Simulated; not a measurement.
## Collinear magnetic orders of GdSi2Ni2

Aim: find out whether GdSi2Ni2 carries moments, and which collinear order costs least.

Method: PBE with U = 6 eV on Gd f; plane-wave spin-polarised DFT, collinear, PAW, self-consistent single point; PAW set soft_1.

## Step 1: The starting structure

It takes space group I4/mmm (No. 139, tetragonal). Conventional cell: a = 3.969 Å, b = 3.969 Å, c = 9.531 Å, α = 90.00°, β = 90.00°, γ = 90.00°. Nearest to Gd lie 10 Si at 3.06 to 3.54 Å and 8 Ni at 3.10 Å. Si has 4 Ni at 2.30 Å and 1 Si at 2.45 Å and 5 Gd at 3.06 to 3.54 Å nearest. Nearest to Ni lie 4 Si at 2.30 Å and 4 Ni at 2.81 Å and 4 Gd at 3.10 Å. Farther neighbours are not listed.

## Step 2: Order 1, typed as ferro +++

A self-consistent run from these starting moments shows which magnetic state they lead to.

All moments start parallel, the simplest order.

The input, input.yaml:

```yaml
crystal:
  lattice:
    - [-1.98451764, 1.98451764, 4.7653204]
    - [1.98451764, -1.98451764, 4.7653204]
    - [1.98451764, 1.98451764, -4.7653204]
  atoms:
    - { symbol: Gd, position: [0.0, 0.0, 0.0], spin: 7.0 }
    - { symbol: Si, position: [0.62875996, 0.62875996, 0.0] }
    - { symbol: Si, position: [0.37124004, 0.37124004, 0.0] }
    - { symbol: Ni, position: [0.25, 0.75, 0.5], spin: 1.0 }
    - { symbol: Ni, position: [0.75, 0.25, 0.5], spin: 1.0 }
magnetization:
  spin_polarized: true
kpoints:
  mp_grid: { grid: [12, 12, 12] }
hamiltonian:
  xc: pbe
  hubbard:
    sites: [{ species: Gd, l: f, u_eff: 6.0 }]
    projectors: ortho-atomic
  pseudopotentials: { kind: paw, paw: { folder: soft_1 } }
scf:
  occupations: { method: fermi_dirac, width: 0.05 }
  lower_state_search: "off"
checkpoint:
  write: ground.run
  compress: false
  write_wavefunctions: false
  write_every: 100000
output:
  write_density: true
  write_potential: true
  elf: true
  volumetric_format: npy
```

The run is started by

```sh
dft run input.yaml --threads 4 --pin off --max-ram 8192MiB --backend cpu --events-out ev --progress --plain --runs-dir out
```

Numbers of over 12 decimals in the logs are rounded to 6 here.

The program printed:

```text
Engine: dft, aarch64-unknown-linux-gnu
Pseudopotentials: kind: paw
Pseudopotential: Gd, paw, valence charge 18, recommended cutoff 420 eV (normal), soft_1/Gd.paw
Pseudopotential: Si, paw, valence charge 4, recommended cutoff 420 eV (normal), soft_1/Si.paw
Pseudopotential: Ni, paw, valence charge 18, recommended cutoff 420 eV (normal), soft_1/Ni.paw
Functional definition: PBE
  parameter kappa = 0.804
  parameter beta = 0.066725
  exchange = pbe_x(kappa = kappa, mu = beta*pi^2/3)
  correlation = pbe_c(beta = beta)
Crystal: 5 atoms, lattice volume = 75.069 Å³
Basis set: ecut = 420 eV, 1459 PW (Γ)
Bands: 43, of which v1, the nominal top of the filled ones, is band 31 counted from 1 (30 counted from 0)
Symmetry: 16 space group operations
Space group: I4/mmm (ITA 139), of the structure as read, at distance tolerance 4.2e-5 Å
Magnetic group: BNS 139.531 (UNI 1191), of the structure as read, at distance tolerance 4.2e-5 Å
k-points: 163 of 1728
Non-local potential: Gd, projectors of the file, l = 0: 3, l = 1: 2, l = 2: 2, l = 3: 3
Non-local potential: Si, projectors of the file, l = 0: 2, l = 1: 2, l = 2: 1
Non-local potential: Ni, projectors of the file, l = 0: 3, l = 1: 2, l = 2: 3, l = 3: 1
PAW form: soft (Blöchl's): semilocal exchange-correlation on the pseudo side does not see the compensation charge
PAW one-centre angular grid: Gd, 590 points (default); XC on 64 Gauss nodes
PAW one-centre angular grid: Si, 110 points (default); XC on 64 Gauss nodes
PAW one-centre angular grid: Ni, 590 points (default); XC on 64 Gauss nodes
Initial density: superposition of atomic densities (chi_scale 0.1, normalization cell, long waves kept (reshape's long-wave potential 0.00 eV rms))
Starting moments: Σ|m| = 9 μB on 3 of 5 sites
Initial wavefunctions: pseudopotential atomic-orbital guess
Functional: x = pbe(κ = 0.804, μ = 0.219515), c = pbe(β = 0.066725)
SCF iter   1: F=—  HF=-22285.274147 eV  |F-HF|=—  |Δ(HF+E_count)|=         —  Δρ=1.95e-1 (↑1.72e-1 ↓1.95e-1)  dr2=6.35e0  dr2_m=2.09e1  M=8.541 μB ∫|m|=8.685 μB  β_m=0.30  ethr=3.10e-3  ⟨swp⟩=6.9  Hψ=56784  notcnv=0  defer=2
preconditioner: auto → Kerker (q_TF=auto, 2.643 Å⁻¹)  [metal: Δε(μ)=0.002 eV  Ē_g=9.782 eV  σ=0.050 eV  W_gap=0.01  n_scr=32 (ndim 8)  ℏωp=28.4 eV  f_vac=0.000  D(μ)=3.45/eV (n_scr^D=32)]
spin=Collinear: Kerker preconditioning applied to the charge; magnetization (m = ρ↑ − ρ↓) channel mixes plain (no charge-response kernel on spin).
SCF iter   2: F=—  HF=-22286.242964 eV  |F-HF|=—  |Δ(HF+E_count)|=   9.69e-1  Δρ=1.54e-1 (↑1.15e-1 ↓1.54e-1)  dr2=2.44e0  dr2_m=1.20e1  M=7.941 μB ∫|m|=8.057 μB  β_m=0.30  ethr=3.10e-3  ⟨swp⟩=3.3  Hψ=29017  notcnv=0  defer=1010
SCF iter   3: F=—  HF=-22286.866825 eV  |F-HF|=—  |Δ(HF+E_count)|=   6.24e-1  Δρ=1.01e-1 (↑8.71e-2 ↓1.01e-1)  dr2=3.30e-1  dr2_m=6.03e0  M=7.923 μB ∫|m|=8.055 μB  β_m=0.30  ethr=3.10e-3  ⟨swp⟩=2.4  Hψ=22930  notcnv=0  defer=1023
SCF iter   4: F=—  HF=-22287.265142 eV  |F-HF|=—  |Δ(HF+E_count)|=   3.98e-1  Δρ=7.30e-2 (↑6.80e-2 ↓7.30e-2)  dr2=9.76e-2  dr2_m=3.41e0  M=7.791 μB ∫|m|=7.923 μB  β_m=0.30  ethr=5.33e-4  ⟨swp⟩=2.9  Hψ=24931  notcnv=0  defer=1022
SCF iter   5: F=—  HF=-22287.485810 eV  |F-HF|=—  |Δ(HF+E_count)|=   2.21e-1  Δρ=5.41e-2 (↑5.23e-2 ↓5.41e-2)  dr2=1.11e-1  dr2_m=1.92e0  M=7.695 μB ∫|m|=7.821 μB  β_m=0.30  ethr=1.57e-4  ⟨swp⟩=2.6  Hψ=24359  notcnv=0  defer=1022
SCF iter   6: F=—  HF=-22287.593598 eV  |F-HF|=—  |Δ(HF+E_count)|=   1.08e-1  Δρ=3.94e-2 (↑3.94e-2 ↓3.60e-2)  dr2=2.11e-2  dr2_m=9.71e-1  M=7.656 μB ∫|m|=7.781 μB  β_m=0.30  ethr=1.57e-4  ⟨swp⟩=2.6  Hψ=24781  notcnv=0  defer=1026
SCF iter   7: F=—  HF=-22287.665915 eV  |F-HF|=—  |Δ(HF+E_count)|=   7.23e-2  Δρ=2.98e-2 (↑2.98e-2 ↓2.57e-2)  dr2=4.60e-2  dr2_m=5.17e-1  M=7.607 μB ∫|m|=7.726 μB  β_m=0.30  ethr=3.41e-5  ⟨swp⟩=2.6  Hψ=25194  notcnv=0  defer=993
Mixer restart at iter 7: flushing history
spin-set hold released at iteration 7 (site moments contracting): the magnetisation degrees of freedom join the quasi-Newton model from the next iteration; the mixer history was flushed
SCF iter   8: F=—  HF=-22287.699074 eV  |F-HF|=—  |Δ(HF+E_count)|=   3.32e-2  Δρ=2.07e-2 (↑2.07e-2 ↓2.04e-2)  dr2=4.31e-4  dr2_m=2.90e-1  M=7.550 μB ∫|m|=7.661 μB  β_m=0.65  ethr=3.41e-5  ⟨swp⟩=2.6  Hψ=23024  notcnv=0  defer=993
SCF iter   9: F=—  HF=-22287.861805 eV  |F-HF|=—  |Δ(HF+E_count)|=   1.63e-1  Δρ=2.59e-2 (↑2.59e-2 ↓2.16e-2)  dr2=1.16e0  dr2_m=3.85e-3  M=7.428 μB ∫|m|=7.526 μB  β_m=0.65  ethr=6.94e-7  ⟨swp⟩=4.5  Hψ=43290  notcnv=0  defer=990
SCF iter  10: F=—  HF=-22287.745759 eV  |F-HF|=—  |Δ(HF+E_count)|=   1.16e-1  Δρ=7.08e-3 (↑1.17e-3 ↓7.08e-3)  dr2=2.71e-2  dr2_m=9.01e-3  M=7.356 μB ∫|m|=7.441 μB  β_m=0.82  ethr=6.94e-7  ⟨swp⟩=4.1  Hψ=45524  notcnv=0  defer=928
SCF iter  11: F=—  HF=-22287.746623 eV  |F-HF|=—  |Δ(HF+E_count)|=   8.63e-4  Δρ=2.37e-3 (↑1.07e-3 ↓2.37e-3)  dr2=2.44e-3  dr2_m=1.50e-3  M=7.309 μB ∫|m|=7.385 μB  β_m=0.72  ethr=6.94e-7  ⟨swp⟩=3.0  Hψ=30610  notcnv=0  defer=928
SCF iter  12: F=—  HF=-22287.745543 eV  |F-HF|=—  |Δ(HF+E_count)|=   1.08e-3  Δρ=7.50e-4 (↑7.50e-4 ↓2.16e-4)  dr2=1.39e-4  dr2_m=1.53e-4  M=7.281 μB ∫|m|=7.354 μB  β_m=0.73  ethr=6.94e-7  ⟨swp⟩=3.0  Hψ=27418  notcnv=0  defer=928
SCF iter  13: F=—  HF=-22287.745676 eV  |F-HF|=—  |Δ(HF+E_count)|=   1.33e-4  Δρ=7.26e-4 (↑7.26e-4 ↓6.10e-4)  dr2=9.46e-4  dr2_m=4.20e-6  M=7.271 μB ∫|m|=7.343 μB  β_m=0.86  ethr=2.25e-7  ⟨swp⟩=2.0  Hψ=22371  notcnv=0  defer=928
SCF iter  14: F=—  HF=-22287.745602 eV  |F-HF|=—  |Δ(HF+E_count)|=   7.39e-5  Δρ=4.52e-5 (↑3.11e-5 ↓4.52e-5)  dr2=4.99e-7  dr2_m=9.61e-7  M=7.268 μB ∫|m|=7.340 μB  β_m=0.79  ethr=2.25e-7  ⟨swp⟩=2.0  Hψ=17458  notcnv=0  defer=928
SCF iter  15: F=—  HF=-22287.745596 eV  |F-HF|=—  |Δ(HF+E_count)|=   6.28e-6  Δρ=1.26e-5 (↑1.26e-5 ↓1.09e-5)  dr2=1.94e-7  dr2_m=2.70e-8  M=7.269 μB ∫|m|=7.341 μB  β_m=0.89  ethr=8.05e-10  ⟨swp⟩=2.4  Hψ=24110  notcnv=0  defer=928
SCF iter  16: F=-22287.745596 eV  HF=-22287.745596 eV  |F-HF|=5.13e-9  |Δ(HF+E_count)|=   6.70e-8  Δρ=3.77e-6 (↑3.77e-6 ↓1.41e-6)  dr2=9.61e-9  dr2_m=2.45e-9  M=7.269 μB ∫|m|=7.341 μB  ethr=1.61e-10  ⟨swp⟩=10.0  Hψ=51495  notcnv=0
SCF 1 converged in 16 iterations: F = -22287.745596 eV  dr2 = 9.61e-9
  greatest PAW one-centre occupation: 1.000 electrons in one spin orbital (limit 2), on the Ni atom at site 4 (counted from 0), in its partial waves of l = 1
SCF converged after 16 iterations
Magnetization: 7.2690 μB (34.6345 up, 27.3655 down)
Absolute magnetization: 7.3414 μB (∫|ρ↑−ρ↓|, with the PAW one-centre terms)
Spin contamination: 0.0298 ħ² per cell (⟨S²⟩ above its minimum at these occupations)
Per-site moments (μB) at R_I (Å): [(7.076242, 1.263527), (-0.00846049, 0.947267), (-0.00846049, 0.947267), (0.039862, 0.947267), (0.039862, 0.947267)]
Free energy (F): -22287.745596 eV
Harris-Foulkes:  -22287.745596 eV  (|F-HF|=5.13e-9)
Internal energy: -22287.718620 eV  (E = F + TS)
E sigma→0 (E₀):  -22287.732108 eV
Entropy (-TS):   -0.026976 eV (-5.395 meV/atom)
Fermi energy:    14.438932 eV
--- Per-component energies (eV) ---
  E_band       = -648.409360
  E_kinetic    = 1130.109364
  E_local      = -9745.646562  (includes V_loc(G=0)·N_el)
  E_nonlocal   = 252.150116
  E_hartree    = 4884.545027
  E_xc         = -561.095956
  E_vxc        = -612.151659  (∫ρ·V_xc dr)
  E_hubbard    = 0.116342  (on-site DFT+U / exact-exchange correction)
  E_vhub       = -20.841360  (the Hubbard potential's part of the band-sum identity)
  E_paw        = -10842.395537  (= ΣΔE_a)
  E_vpaw       = -1421.129971  (= ΣTr[D̂ρ^β])
  E_aug_tail   = 0.001803  (compensation charges beyond the density's cutoff)
  E_ewald      = -7405.503217
  E_smearing   = -0.026976  (= −TS)
  E_closure    = -0.000000  (closes the sum)
  Σ components = -22287.745596   (vs F -22287.745596, Δ=0.00e0)
--- Band table (eV; the first three rows and the last of 326) ---
  k-point 0 ↑: bands = [... 27 lower, 12.1028, 12.6817, 12.8940, 12.9872, 13.0548, 13.0548, 13.5761, 13.6385, ... 8 higher]
  k-point 1 ↑: bands = [... 27 lower, 12.4422, 12.6186, 12.8965, 12.9154, 12.9311, 13.0394, 13.6071, 13.7477, ... 8 higher]
  k-point 2 ↑: bands = [... 27 lower, 12.5600, 12.7366, 12.7855, 12.7966, 12.8424, 13.0401, 13.5474, 13.8884, ... 8 higher]
  k-point 162 ↓: bands = [... 27 lower, 15.0230, 17.7059, 17.7316, 17.7316, 17.7849, 17.8556, 17.8556, 17.9017, ... 8 higher]
Occupation matrices written to <dir>
```

Elapsed: 32 s, on 4 threads of Arm Neoverse V2, shared host; peak memory 1.1 GiB; 2.1 min of CPU time.

Site moment by atom:

```csv
atom,site moment (μB)
Gd1,7.08
Si2,-0.01
Si3,-0.01
Ni4,0.04
Ni5,0.04
```

The run ends ferromagnetic, with moments up to 7.08 μB; some typed moments fell under 0.15 μB.

Spin density in the ac plane of the conventional cell at fractional y = 0.000, with atoms of Gd and Si and Ni within 0.2 Å of it.

Ten even steps from '_' (0 e/Å³) to '@' (14 e/Å³), each cell a mean:
```
##==..__________________..++
..__________________________
____________________________
____________________________
____________________________
____________________________
____________________________
____________________________
____________________________
____________________________
____________________________
____________________________
____________________________
____________________________
____________________________
____________________________
____________________________
____________________________
____________________________
____________________________
____________________________
____________________________
--..______________________::
@@++..__________________::##
```
Columns run along a (4.0 Å), rows up along c (9.5 Å), edges of the conventional cell, whose origin can differ from the input's. Atoms in or near the plane, at fractional coordinates: Gd at (0.00, 0.00), Si at (0.00, 0.63), Si at (0.00, 0.37), Ni at (0.50, 0.25), Ni at (0.50, 0.75).

Valence density in the ac plane of the conventional cell at fractional y = 0.000, with atoms of Gd and Si and Ni within 0.2 Å of it. It is the smooth field of the valence electrons, not physical close to the nuclei.

Ten steps, logarithmic in the rise over the least value, from '0' (0 e/Å³) to '9' (46 e/Å³), each cell a mean:
```
76420000001356
43210000000134
11000000000001
00000111100000
00001356420000
00002699841000
00112589741100
00111234311110
00110001001100
00000000000100
11000000000011
11000000000001
11000000000001
00000000000000
00010000000100
00111111111100
01111356421110
00012699841000
00002589741000
00001234310000
00000000000000
22100000000012
55310000000245
76420000001357
```
Columns run along a (4.0 Å), rows up along c (9.5 Å), edges of the conventional cell, whose origin can differ from the input's. Atoms in or near the plane, at fractional coordinates: Gd at (0.00, 0.00), Si at (0.00, 0.63), Si at (0.00, 0.37), Ni at (0.50, 0.25), Ni at (0.50, 0.75).

ELF in the ac plane of the conventional cell at fractional y = 0.000, with atoms of Gd and Si and Ni within 0.2 Å of it. It is the smooth field of the valence electrons, not physical close to the nuclei.

Ten even steps from '_' (0.09) to '@' (0.92), each cell a mean:
```
==**##++..____..____::##%%++
####++::__..::::..____==**##
--::..__..::::::::..____..--
______..................____
..........::====::..........
------....==%%@@##::..::----
==++++--..--##%%++::..==++++
--==****--..::::::::==**++--
==--++##++--....::==****==--
----++##**==------++****==--
********++--::::::==++******
%%%%##++--::......::==**##%%
%%####++==::....::--++**####
==++****++==--::--==****++==
----++##**==::::--++##**==--
----++##==::......--++##==--
--==**==::::====::..--++++==
======::..==%%@@##::..--====
::::::....--##%%++::....::::
____........::::..........__
________..............______
++==--..__..::::::..__..--++
######==____..::..__..++####
..**%%**..__________--####--
```
Columns run along a (4.0 Å), rows up along c (9.5 Å), edges of the conventional cell, whose origin can differ from the input's. Atoms in or near the plane, at fractional coordinates: Gd at (0.00, 0.00), Si at (0.00, 0.63), Si at (0.00, 0.37), Ni at (0.50, 0.25), Ni at (0.50, 0.75).

## Step 3: Start 2: antiferro q=(0,1/2,0) +−+−−+

Wavevectors q are in fractions of the reciprocal vectors of the first cell as typed.

Opposed moments come next; the k mesh has the same density, so that energies compare.

This order needs a doubled cell of 10 atoms.

input.yaml, the sections that differ from step 2:

```yaml
crystal:
  lattice:
    - [-1.98451764, 1.98451764, 4.7653204]
    - [3.96903528, -3.96903528, 9.5306408]
    - [1.98451764, 1.98451764, -4.7653204]
  atoms:
    - { symbol: Gd, position: [0.0, 0.0, 0.0], spin: 7.0 }
    - { symbol: Gd, position: [0.0, 0.5, 0.0], spin: -7.0 }
    - { symbol: Si, position: [0.62875996, 0.31437998, 0.0] }
    - { symbol: Si, position: [0.62875996, 0.81437998, 0.0] }
    - { symbol: Si, position: [0.37124004, 0.18562002, 0.0] }
    - { symbol: Si, position: [0.37124004, 0.68562002, 0.0] }
    - { symbol: Ni, position: [0.25, 0.375, 0.5], spin: 1.0 }
    - { symbol: Ni, position: [0.25, 0.875, 0.5], spin: -1.0 }
    - { symbol: Ni, position: [0.75, 0.125, 0.5], spin: -1.0 }
    - { symbol: Ni, position: [0.75, 0.625, 0.5], spin: 1.0 }
kpoints:
  mp_grid: { grid: [12, 6, 12] }
# magnetization, hamiltonian, scf, checkpoint: as in step 2
# output: removed
```

The program printed:

```text
[...]
Crystal: 10 atoms, lattice volume = 150.138 Å³
Basis set: ecut = 420 eV, 2933 PW (Γ)
Bands: 86, of which v1, the nominal top of the filled ones, is band 62 counted from 1 (61 counted from 0)
Symmetry: 4 space group operations
[...]
k-points: 242 of 864
[...]
Starting moments: Σ|m| = 18 μB on 6 of 10 sites
Starting magnetic order: antiferromagnet; a translation exchanges its spin sublattices: spin-degenerate at every k-point
[...]
the translation (0, 0.5, 0) carries every atom to within crystal.symmetry.tolerance of an atom of its element with the starting moment reversed, but both spin channels are solved: the dense FFT box has an odd point count along it
SCF iter   1: F=—  HF=-44570.612361 eV  |F-HF|=—  |Δ(HF+E_count)|=         —  Δρ=1.84e-1 (↑1.84e-1 ↓1.84e-1)  dr2=1.18e1  dr2_m=4.22e1  M=0.000 μB ∫|m|=17.045 μB  β_m=0.30  ethr=3.10e-3  ⟨swp⟩=5.8  Hψ=163329  notcnv=0  defer=1271
[...]
SCF iter  19: F=-44575.494913 eV  HF=-44575.494913 eV  |F-HF|=4.59e-8  |Δ(HF+E_count)|=   5.56e-8  Δρ=3.89e-6 (↑3.33e-6 ↓3.89e-6)  dr2=5.55e-8  dr2_m=2.15e-9  M=-0.000 μB ∫|m|=14.585 μB  ethr=8.06e-11  ⟨swp⟩=2.8  Hψ=102636  notcnv=0
SCF 1 converged in 19 iterations: F = -44575.494913 eV  dr2 = 5.55e-8
[...]
SCF converged after 19 iterations
Magnetization: -0.0000 μB (62.0000 up, 62.0000 down)
Absolute magnetization: 14.6040 μB (∫|ρ↑−ρ↓|, with the PAW one-centre terms)
[...]
Per-site moments (μB) at R_I (Å): [(7.078901, 1.263527), (-7.078901, 1.263527), (0.000761107, 0.947267), (-0.000761274, 0.947267), (-0.000761274, 0.947267), (0.000761107, 0.947267), (-0.013895, 0.947267), (0.013887, 0.947267), (0.013887, 0.947267), (-0.013895, 0.947267)]
Free energy (F): -44575.494913 eV
[...]
Internal energy: -44575.439832 eV  (E = F + TS)
E sigma→0 (E₀):  -44575.467372 eV
Entropy (-TS):   -0.055081 eV (-5.508 meV/atom)
Fermi energy:    14.432761 eV
[...]
Occupation matrices written to <dir>
```

The job ended after 3.1 min (4 threads; peak memory 4.6 GiB).

Site moment by atom:

```csv
atom,site moment (μB)
Gd1,7.08
Gd2,-7.08
Si3,0.00
Si4,0.00
Si5,0.00
Si6,0.00
Ni7,-0.01
Ni8,0.01
Ni9,0.01
Ni10,-0.01
```

The run ends antiferromagnetic, with moments up to 7.08 μB; some typed moments fell under 0.15 μB, 0.372 meV an atom below the first run in free energy.

## Step 4: Order 3, typed as antiferro q=(0,0,1/2) +−+−−+

A self-consistent run from these starting moments shows which magnetic state they lead to.

This order needs a doubled cell of 10 atoms.

This run holds the same structure in another cell (b 11.061 → 5.530 Å, c 5.530 → 11.061 Å).

input.yaml, the sections that differ from step 3:

```yaml
crystal:
  lattice:
    - [-1.98451764, 1.98451764, 4.7653204]
    - [1.98451764, -1.98451764, 4.7653204]
    - [3.96903528, 3.96903528, -9.5306408]
  atoms:
    - { symbol: Gd, position: [0.0, 0.0, 0.0], spin: 7.0 }
    - { symbol: Gd, position: [0.0, 0.0, 0.5], spin: -7.0 }
    - { symbol: Si, position: [0.62875996, 0.62875996, 0.0] }
    - { symbol: Si, position: [0.62875996, 0.62875996, 0.5] }
    - { symbol: Si, position: [0.37124004, 0.37124004, 0.0] }
    - { symbol: Si, position: [0.37124004, 0.37124004, 0.5] }
    - { symbol: Ni, position: [0.25, 0.75, 0.25], spin: 1.0 }
    - { symbol: Ni, position: [0.25, 0.75, 0.75], spin: -1.0 }
    - { symbol: Ni, position: [0.75, 0.25, 0.25], spin: -1.0 }
    - { symbol: Ni, position: [0.75, 0.25, 0.75], spin: 1.0 }
kpoints:
  mp_grid: { grid: [12, 12, 6] }
# magnetization, hamiltonian, scf, checkpoint: as in step 3
```

The program printed:

```text
[...]
Crystal: 10 atoms, lattice volume = 150.138 Å³
Basis set: ecut = 420 eV, 2933 PW (Γ)
Bands: 86, of which v1, the nominal top of the filled ones, is band 62 counted from 1 (61 counted from 0)
Symmetry: 4 space group operations
[...]
k-points: 260 of 864
[...]
Starting moments: Σ|m| = 18 μB on 6 of 10 sites
[...]
Free energy (F): -44575.497538 eV
[...]
Internal energy: -44575.441852 eV  (E = F + TS)
E sigma→0 (E₀):  -44575.469695 eV
Entropy (-TS):   -0.055686 eV (-5.569 meV/atom)
Fermi energy:    14.438230 eV
[...]
Occupation matrices written to <dir>
[key lines of the parts left out:]
SCF converged after 19 iterations
Magnetization: 0.0000 μB (62.0000 up, 62.0000 down)
```

Run time: 3 min. Hardware: 4 threads; peak memory 4.9 GiB.

Site moment by atom:

```csv
atom,site moment (μB)
Gd1,7.08
Gd2,-7.08
Si3,0.00
Si4,0.00
Si5,0.00
Si6,0.00
Ni7,0.00
Ni8,0.00
Ni9,0.00
Ni10,0.00
```

The run ends antiferromagnetic, with moments up to 7.08 μB; some typed moments fell under 0.15 μB, 0.635 meV an atom below the first run in free energy.

(Part 1 of 2 ends here.)

[Logs and program files are shortened in this print: banners, set-up blocks, solver, clock and traceback lines can be left out without a mark of their own.]

[Logs are printed without paths, hosts, clocks, repeated set-up lines and the standing remarks that a program may print on its own settings, such as how far it seeks lower states.]

[Hosts, paths, dates, database ids (printed as entryN), source tags and the programs' standing remarks are cut or masked in the printed files.]

[Where a cell is said to come from a database of computed structures, the database is the Materials Project.]
